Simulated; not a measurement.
# Charge state +1 of O_C in SiC (F-43m), part 2 of 2

One charge state (+1) of a substitutional impurity in SiC (F-43m), run in a cell of 54 host atoms with 1 C taken out and 1 O put in.

Plane-wave PAW DFT, r2SCAN; relaxation and single points of a defect supercell at fixed charge in a uniform background.

So far: Set-up; Relaxation, r2SCAN.

## (3) Single point on the relaxed structure

Level of this step: plane-wave PAW DFT, r2SCAN; single point of a charged defect supercell on the structure relaxed with r2SCAN; PAW set soft_1.

This run also reports how far each state near the gap is spread, and the spin density at the nuclei.

File qp1_M1.point/input.yaml:

```yaml
crystal:
  checkpoint: "../qp1_M1.relax.run"
  host: checkpoint
total_charge: 1
basis:
  ecutwfc: 500
  xc_grid: 2
hamiltonian:
  xc: r2scan
  pseudopotentials: { kind: paw, paw: { folder: soft_1 } }
kpoints:
  mp_grid: { grid: [2, 2, 2], shift: [0.5, 0.5, 0.5] }
magnetization:
  spin_polarized: true
  initial_magnetization: 1
  spin_locking: { lock_magnetization: hard }
scf:
  occupations: { method: fixed }
  max_iter: 60
output:
  forces: true
  eigenvalues: true
  charged_corrections:
    epsilon: 7.06
    static_epsilon: 10.43
    defect_position: [0.416667, 0.416667, 0.416667]
  eigenstates: { localisation: true }
  populations: true
  efg: {}
  band_densities: [{ bands: [v1, v1] }, { bands: [c1, c1] }]
  write_density: true
  write_potential: true
  volumetric_format: npy
checkpoint:
  read: "../qp1_M1.relax.run"
  write: "../qp1_M1.point.run"
  compress: false
  write_wavefunctions: false
  write_every: 100000
```

On the command line:

```bash
dft run input.yaml --threads 4 --pin off --max-ram 7536MiB --backend cpu --events-out ev --progress --plain --runs-dir out
```

Numbers of over 12 decimals in the logs are rounded to 6 here.

Log:

```text
[...]
crystal.checkpoint: the structure is that of <dir>, a `relax` run, at its step 5: its result, under r2scan at a charge of 1 e; 54 atoms read, 0 with a starting moment; crystal.structure_sha256 for this input is
[...]
Crystal: 54 atoms, lattice volume = 558.142 Å³
Basis set: ecut = 500 eV, 14163 PW (Γ), exchange–correlation on 144×144×144 points (8 copies of the dense FFT grid, shifted against one another)
Bands: 163, of which v1, the nominal top of the filled ones, is band 109 counted from 1 (108 counted from 0)
Symmetry: 1 space group operations
[...]
k-points: 4 of 8 (time reversal used)
[...]
Stability of the state it starts from, as read at its close in the collinear treatment: not read, because the mixer in use, unlike msr1, does not test its closes by its own steps (another_mixer); its run was given moments
Starting moments: Σ|m| = 1 μB on 54 of 54 sites; this step starts from the density that it was given
[...]
SCF iter   1: F=—  HF=-24392.012075 eV  |F-HF|=—  |Δ(HF+E_count)|=         —  Δρ=8.88e-7 (↑8.88e-7 ↓8.87e-7)  dr2=1.30e-8  dr2_τ=8.13e-11  dr2_m=1.29e-12  M=1.000 μB ∫|m|=1.087 μB  β_m=1.20  ethr=1.90e-11  ⟨swp⟩=3.0  Hψ=3056  notcnv=0
[...]
SCF iter   2: F=-24392.012075 eV  HF=-24392.012075 eV  |F-HF|=3.60e-9  |Δ(HF+E_count)|=   2.60e-9  Δρ=6.64e-7 (↑6.64e-7 ↓6.63e-7)  dr2=7.12e-9  dr2_τ=4.53e-11  dr2_m=1.31e-13  M=1.000 μB ∫|m|=1.087 μB  ethr=6.00e-12  ⟨swp⟩=7.0  Hψ=5826  notcnv=0
SCF 1 converged in 2 iterations: F = -24392.012075 eV  dr2 = 7.12e-9
[...]
this state was not tested for a lower state beside it, because the mixer in use, unlike msr1, does not test its closes by its own steps (another_mixer; see scf.mixing.algorithm and scf.lower_state_search)
SCF converged after 2 iterations
Magnetization: 1.0000 μB (109.0000 up, 108.0000 down)
Absolute magnetization: 1.0903 μB (∫|ρ↑−ρ↓|, with the PAW one-centre terms)
[...]
Per-site moments (μB) at R_I (Å): [(0.00219684, 0.777356), (0.00205952, 0.775904), (0.00513222, 0.775971), [... 51 left out ...]
Free energy (F): -24392.012075 eV
[...]
Internal energy: -24392.012075 eV  (E = F + TS)
E sigma→0 (E₀):  -24392.012075 eV
Fermi energy:    11.277894 (↑ 11.277894, ↓ 9.208631) eV
[...]
--- Forces (eV/Å), atoms counted from 1 ---
  atom   1  Si     0.00522468    -0.00026343    -0.00187163
  atom   2  C      0.00224810    -0.00153725     0.00033743
  [... 7 atoms left out ...]
  atom  10  C     -0.00013858    -0.00274420    -0.00208545
  [... 1 atom left out ...]
  atom  12  C      0.00045153     0.00097617    -0.00066332
  [... 3 atoms left out ...]
  atom  16  C      0.00076381     0.00305215    -0.00080350
  [... 5 atoms left out ...]
  atom  22  C     -0.00144019     0.00131822     0.00141275
  [... 4 atoms left out ...]
  atom  27  Si    -0.00030935    -0.00237476     0.00073610
  atom  28  O     -0.00558954     0.00073147     0.00423262
  atom  29  Si     0.00507601     0.00014555     0.00151090
  atom  30  C      0.00092628     0.00226920     0.00335560
  [... 2 atoms left out ...]
  atom  33  Si     0.00365692     0.00418895    -0.00018102
  [... 11 atoms left out ...]
  atom  45  Si     0.00003973    -0.00137912    -0.00398751
  [... 9 atoms left out ...]
  max |Σ_I F_I| component: 2.95e-3 eV/Å
--- PAW observables at the nuclei: V_zz in 10²¹ V/m², potentials from the cell's mean, atoms counted from 1 ---
  [... 18 lines on atoms farther from the defect left out ...]
  atom  10  C  V_zz =    +0.486986   η = 0.7419   by run symmetry: allowed
            electrostatic potential = -418.375635 V   contact ρ = 865.540896 e/Å³   contact ρ_s (e/Å³): all electrons +0.072780, valence +0.067462
  [... 2 lines on atoms farther from the defect left out ...]
  atom  12  C  V_zz =    +0.477130   η = 0.7239   by run symmetry: allowed
[...]
atom  16  C  V_zz =    +0.476563   η = 0.7308   by run symmetry: allowed
[...]
atom  22  C  V_zz =    +0.488725   η = 0.7429   by run symmetry: allowed
[...]
atom  27  Si V_zz =    +9.730447   η = 0.0004   by run symmetry: allowed
[...]
atom  28  O  V_zz =    +0.148220   η = 0.4047   by run symmetry: allowed
[...]
atom  29  Si V_zz =    +9.679746   η = 0.0162   by run symmetry: allowed
[...]
atom  30  C  V_zz =    +0.493121   η = 0.7801   by run symmetry: allowed
[...]
atom  33  Si V_zz =    +9.697675   η = 0.0163   by run symmetry: allowed
[...]
atom  45  Si V_zz =    +9.722974   η = 0.0158   by run symmetry: allowed
[...]
--- Charged-cell corrections in eV (Makov–Payne, q = +1.000 e, ε = 7.060 of the electrons, 10.430 with the ions) ---
[...]
E_corr1          = +0.357746  (monopole, q²α_M/2εL)
  F Makov-Payne    = n/a  (the rows are of the electrons' constant alone; dft place-levels tells what screens the charge)
[...]
--- Band table (eV; the first three rows and the last of 8) ---
[...]
[... further k-points left out ...]
--- Löwdin populations: 54 sites ---
  site symbol       q [e]    m [muB]
     0     Si      2.9379     0.0112
     1      C      4.9651     0.0064
  [... 7 atoms left out ...]
     9      C      4.9586     0.0033
  [... 1 atom left out ...]
    11      C      4.9576     0.0007
  [... 3 atoms left out ...]
    15      C      4.9575     0.0007
  [... 5 atoms left out ...]
    21      C      4.9585     0.0033
  [... 4 atoms left out ...]
    26     Si      2.8686     0.0800
    27      O      6.6715     0.0398
    28     Si      2.8785     0.0937
    29      C      4.9585     0.0036
  [... 2 atoms left out ...]
    32     Si      2.8790     0.0943
  [... 11 atoms left out ...]
    44     Si      2.8797     0.0949
  [... 9 atoms left out ...]
  spilling = 0.010409 (of n_electrons = 217.000000)
--- Band densities, each state counted as filled ---
  window                                       electrons  max residual (eV)  cut levels
  bands: [v1, v1]                    1.000000 + 1.000000             2.6e-5           0
  bands: [c1, c1]                    1.000000 + 1.000000             1.4e-5           0
```

Elapsed: 49 s, on 4 threads of Arm Neoverse V2, shared host; peak memory 2.6 GiB.

From eigenstates.tsv, first k-point; energies on the run's zero. The participation number counts the atoms that a state is spread over, of 54; bands count from 0.

```
spin  band  energy (eV)  occupation  participation  largest share on  share
down   102        8.509        1.00           38.0               C12   0.04
down   103        8.597        1.00           33.1                C2   0.06
down   104        8.681        1.00           38.8                C6   0.05
down   105        8.681        1.00           38.8               C38   0.05
down   106        9.208        1.00           34.6               C18   0.05
down   107        9.209        1.00           34.6               C50   0.05
down   108       11.483        0.00           23.1               O28   0.09
down   109       12.286        0.00           49.2               Si3   0.03
down   110       12.287        0.00           49.2              Si19   0.03
down   111       12.706        0.00           45.4              Si45   0.03
down   112       13.020        0.00           50.2              Si45   0.04
  up   103        8.583        1.00           32.9                C2   0.05
  up   104        8.672        1.00           38.7                C6   0.05
  up   105        8.673        1.00           38.7               C38   0.05
  up   106        9.200        1.00           34.5               C18   0.05
  up   107        9.200        1.00           34.5               C50   0.05
  up   108       11.264        1.00           22.2               O28   0.09
  up   109       12.188        0.00           48.7              Si45   0.03
  up   110       12.190        0.00           48.8              Si29   0.03
  up   111       12.613        0.00           45.3              Si45   0.03
  up   112       12.933        0.00           49.2              Si45   0.04
  up   113       12.935        0.00           49.4              Si29   0.04
```

Under r2SCAN at the first k-point of a 2×2×2 shifted mesh, the highest filled state is spin up, spread over 22 of 54 atoms, and the lowest empty one, 0.22 eV above it, is spin down, spread over 23 of 54 atoms.

Löwdin populations of the atoms near the centre, and their excess over far atoms of the same element, which can also hold differences between inequivalent host sites (the log counts sites from 0):

```
atom  distance from the centre (Å)  electrons  excess
 O28                          0.01      6.671       -
Si27                          2.00      2.869  -0.070
Si29                          2.01      2.878  -0.060
Si33                          2.01      2.879  -0.060
Si45                          2.02      2.880  -0.059
 C10                          3.07      4.959  -0.007
 C12                          3.07      4.958  -0.008
 C16                          3.07      4.958  -0.008
```

The atoms' spheres hold 0.19 of the 1 μB, none over 0.03 μB.

Isotropic hyperfine couplings from the contact spin densities (Fermi contact term with core polarisation, no dipolar part), the largest:

```
atom  isotope  distance from the centre (Å)  contact spin density (e/Å³)  A (MHz)
 O28      17O                          0.01                         2.54   -227.8
Si45     29Si                          2.02                        0.338    -44.5
Si33     29Si                          2.01                        0.335    -44.2
Si29     29Si                          2.01                        0.333    -43.9
Si27     29Si                          2.00                        0.205    -26.9
 Si3     29Si                          4.75                        0.141    -18.6
 Si7     29Si                          4.75                        0.141    -18.6
Si19     29Si                          4.75                        0.141    -18.5
 C50      13C                          4.36                       0.0816     13.6
 C42      13C                          4.36                       0.0815     13.6
```

Spin density in the ac plane at fractional y = 0.417, through the centre, with atoms of C and O within 0.45 Å of it.

Values in units of 1e-2 e/Å³, 13 rows by 16 columns, each cell a mean:
```
 0.3  0.0  0.0  0.0  0.2  0.4  0.4  0.2  0.0  0.2  0.4  0.1  0.0  0.2  0.6  0.7
 0.3  0.0  0.1  0.1  0.0  0.2  0.5  0.2  0.1  0.0  0.1  0.0  0.0  0.1  0.2  0.5
 0.3  0.2  0.1  0.2  0.2  0.0  0.6  0.4  0.0  0.0  0.0  0.0  0.1  0.0  0.0  0.0
 0.0 -0.2 -0.4  0.0  0.1  0.0 -0.2 -0.1  0.0  0.1  0.0  0.0  0.0  0.0  0.0  0.1
 0.4  0.0 -0.1  0.4  0.9  0.8  0.3  0.0  0.1  0.4  0.4  0.1  0.0  0.0  0.1  0.4
 0.3  0.1  0.0  0.4  0.9  0.9  0.6  0.3  0.1  0.2  0.3  0.1  0.0  0.0  0.0  0.1
 0.0 -0.1  0.0  0.2  0.2  0.1  1.0  0.3  0.2  0.1  0.0 -0.1  0.1  0.1  0.1  0.1
 0.6  0.2 -0.2  0.3  0.5  0.3  3.9  3.0  0.1  0.6  0.2 -0.2  0.4  0.6  0.4  0.3
 0.3  0.1 -0.1  0.1  0.6  0.8  0.4  0.5  0.2  1.2  0.8  0.0 -0.1  0.1  0.3  0.4
 0.2  0.0  0.1  0.2  0.2  0.5  0.6  0.3  0.3  1.0  0.9  0.1  0.2  0.1  0.0  0.2
 0.1  0.0  0.0  0.1  0.2  0.0  0.0  0.1  0.1  0.2  0.1 -0.2  0.1  0.2  0.1  0.0
 0.0  0.1  0.0  0.0  0.0  0.0  0.0 -0.1  0.0  0.0 -0.1 -0.4  0.0  0.1  0.0  0.0
 0.1  0.0  0.0  0.1  0.1  0.3  0.6  0.2  0.0  0.3  0.3  0.0  0.2  0.4  0.2  0.2
```
Columns run along a (9.2 Å), rows up along c (9.2 Å). Atoms in or near the plane, at fractional coordinates: C at (0.08, 0.08), C at (0.08, 0.42), C at (0.08, 0.75), C at (0.42, 0.08), O at (0.42, 0.42), C at (0.42, 0.75), C at (0.75, 0.08), C at (0.75, 0.42), C at (0.75, 0.75).

Electrostatic potential energy in the ac plane at fractional y = 0.417, through the centre, with atoms of C and O within 0.45 Å of it. With pseudopotentials it is smooth inside the atoms' cores, unlike the true potential.

Ten even steps from '_' (-44 eV) to '@' (12 eV), each cell a mean:
```
==##@@@@@@@@##==--++%%@@@@@@%%**--==**%%@@@@@@%%++--
++##%%@@@@@@%%**++++##@@@@@@@@%%**++**%%@@@@@@@@##++
##%%@@@@@@@@@@@@%%##%%@@@@@@@@@@%%##%%%%@@@@@@@@@@%%
%%##%%@@@@@@@@@@@@%%##@@@@@@@@@@@@%%##%%@@@@@@@@@@@@
**::--##@@@@@@@@%%==::==%%@@@@@@@@##--::**@@@@@@@@@@
**____::##@@%%%%%%==____==%%@@@@@@##::__..**@@@@@@@@
%%==__..++%%##**####::__::##%%####%%**..__==%%%%####
**##**++##%%**==++####++++##%%++==**####++**%%##++==
==##%%@@@@@@##====++%%@@@@@@%%**--==**%%@@@@@@%%++--
++##%%@@@@@@%%##****%%@@@@@@@@%%**++**%%@@@@@@@@##++
##%%@@@@@@@@@@@@%%%%%%@@@@@@@@@@%%####%%@@@@@@@@@@%%
%%##%%@@@@@@@@@@@@####@@@@@@@@@@@@%%##%%@@@@@@@@@@@@
**::--##@@@@@@@@%%==--++%%@@@@@@@@##--::**@@@@@@@@@@
**..__::##@@@@@@%%==....==%%@@@@@@##::__..**@@@@@@@@
%%==__..++%%%%##%%##--..--##%%%%##%%++..__==%%%%####
**##**++##%%**++**####++++%%%%**++**##**++**%%##++==
==##%%@@@@%%**====**%%@@@@@@%%##====**%%@@@@@@%%++--
++##%%@@@@@@%%**++++%%@@@@@@@@%%**++++##@@@@@@@@##++
##%%@@@@@@@@@@%%####%%@@@@@@@@@@%%####%%@@@@@@@@@@%%
%%##%%@@@@@@@@@@%%####%%@@@@@@@@@@%%##%%@@@@@@@@@@@@
**::--##@@@@@@@@%%==::==%%@@@@@@@@##--::**@@@@@@@@@@
**____::##@@@@@@%%==____==%%@@@@@@##::____**@@@@@@@@
%%==__..**%%####%%##::__::##%%####%%++..__==%%%%####
**%%**++##%%**==++####++++%%%%++==**####++**%%##++==
```
Columns run along a (9.2 Å; values clipped at the 3rd and 97th percentile), rows up along c (9.2 Å). Atoms in or near the plane, at fractional coordinates: C at (0.08, 0.08), C at (0.08, 0.42), C at (0.08, 0.75), C at (0.42, 0.08), O at (0.42, 0.42), C at (0.42, 0.75), C at (0.75, 0.08), C at (0.75, 0.42), C at (0.75, 0.75).

Valence density in the ac plane at fractional y = 0.417, through the centre, with atoms of C and O within 0.45 Å of it. It is the smooth field of the valence electrons, not physical close to the nuclei.

Ten steps, logarithmic in the rise over the least value, from '0' (0.1 e/Å³) to '9' (6.5 e/Å³), each cell a mean:
```
34444433234444432334444332
33322223333222233333222233
44320013444210023443210124
55531013455420013555420024
66653213466642113566642124
66665323466664323566654324
56666533456665433566765434
45665543345665433455665433
34444433234444433334444432
33322222232222233333222233
44320012333200023443210124
55531002456420013555420024
66653102578752013566542124
56665322479974223566654224
56666532368986323566665434
45665543346775433455665433
34444443233343322334444432
33322233333211123333222233
44320023444210023444210124
55531013455421013555420024
66653113566643113566542124
66665323466664323566654224
56676533456666433566765434
45665543345665433455665433
```
Columns run along a (9.2 Å), rows up along c (9.2 Å). Atoms in or near the plane, at fractional coordinates: C at (0.08, 0.08), C at (0.08, 0.42), C at (0.08, 0.75), C at (0.42, 0.08), O at (0.42, 0.42), C at (0.42, 0.75), C at (0.75, 0.08), C at (0.75, 0.42), C at (0.75, 0.75).

From the caveats of place-levels on the r2SCAN run of this state at a 2×2×2 shifted mesh, each cut to its opening words:

- charge +1 (1 μB): it parts from the run at its places by a charge that spreads by about 2.1 Å along one vector (1.3 Å or more is wide), by its potential at epsilon 7.06, taken [...]
- charge +1 (1 μB): its alignment with the host at atomic sites is doubtful: the mean over the far sites moves by -0.2076 eV from their farther parts to their nearer, more than [...]
- charge +1 (1 μB): flagged: stability check not made

## (4) Summary of results

```json
{"charge": "+1", "total moment": "1.00 μB, locked in the input", "energy gained in the first finished relaxation of this state as set up": "2.39 eV, from the randomly displaced start", "largest displacement from the ideal sites": "0.12 Å", "neighbours of O28": "Si 2.00, Si 2.01, Si 2.01, Si 2.01, C 3.06, C 3.06, C 3.07, C 3.07, C 3.07, C 3.07, C 3.07, C 3.07, C 3.07, C 3.07 Å", "move of O28 off its site": "0.01 Å", "highest filled state at the first k-point": "spin up, spread over 22 of 54 atoms", "lowest empty state at the first k-point": "0.22 eV above it, spin down, spread over 23 of 54 atoms"}
```

What this shows: At charge +1 the cell relaxes by 2.39 eV from its start (a figure that depends in part on that start) in its first finished relaxation; after the last one (r2SCAN) atoms stand up to 0.12 Å from the ideal sites; at the first k-point the highest filled state is spread over 22 of 54 atoms and the lowest empty one lies 0.22 eV above it. place-levels (r2SCAN) holds charge +1 at 1 μB, and puts (+2/+1) at 1.34 eV and (+1/0) at 1.77 eV (with band filling) above the valence top, with a gap of 1.71 eV. The energy fell by 2.392 eV from the randomly displaced start; against the sites as typed, Si45 ends farthest off, by 0.12 Å, once the mean shift is taken out. Against a neutral run at the same places, place-levels reads the difference in charge as wide (2.15 Å where it is widest against the cell, wide from 1.31 Å); the carrier so read can be that of either run. Under r2SCAN the spin or a carrier reads as spread out; as far as it is, those hyperfine couplings shrink as the cell grows and aren't those of a centre alone. What this leaves open: r2SCAN makes the gap too small and tends to spread out bound carriers.

[Logs are printed without paths, hosts, clocks, repeated set-up lines and the standing remarks that a program may print on its own settings, such as how far it seeks lower states.]

[Hosts, paths, dates, database ids (printed as entryN), source tags and the programs' standing remarks are cut or masked in the printed files.]

[A defect's name tells the site on which it was built; relaxed atoms can leave that site.]

[For some hosts the program warned that the k-mesh of the response run may be too coarse for force constants and the static dielectric constant; such warnings are not shown here.]
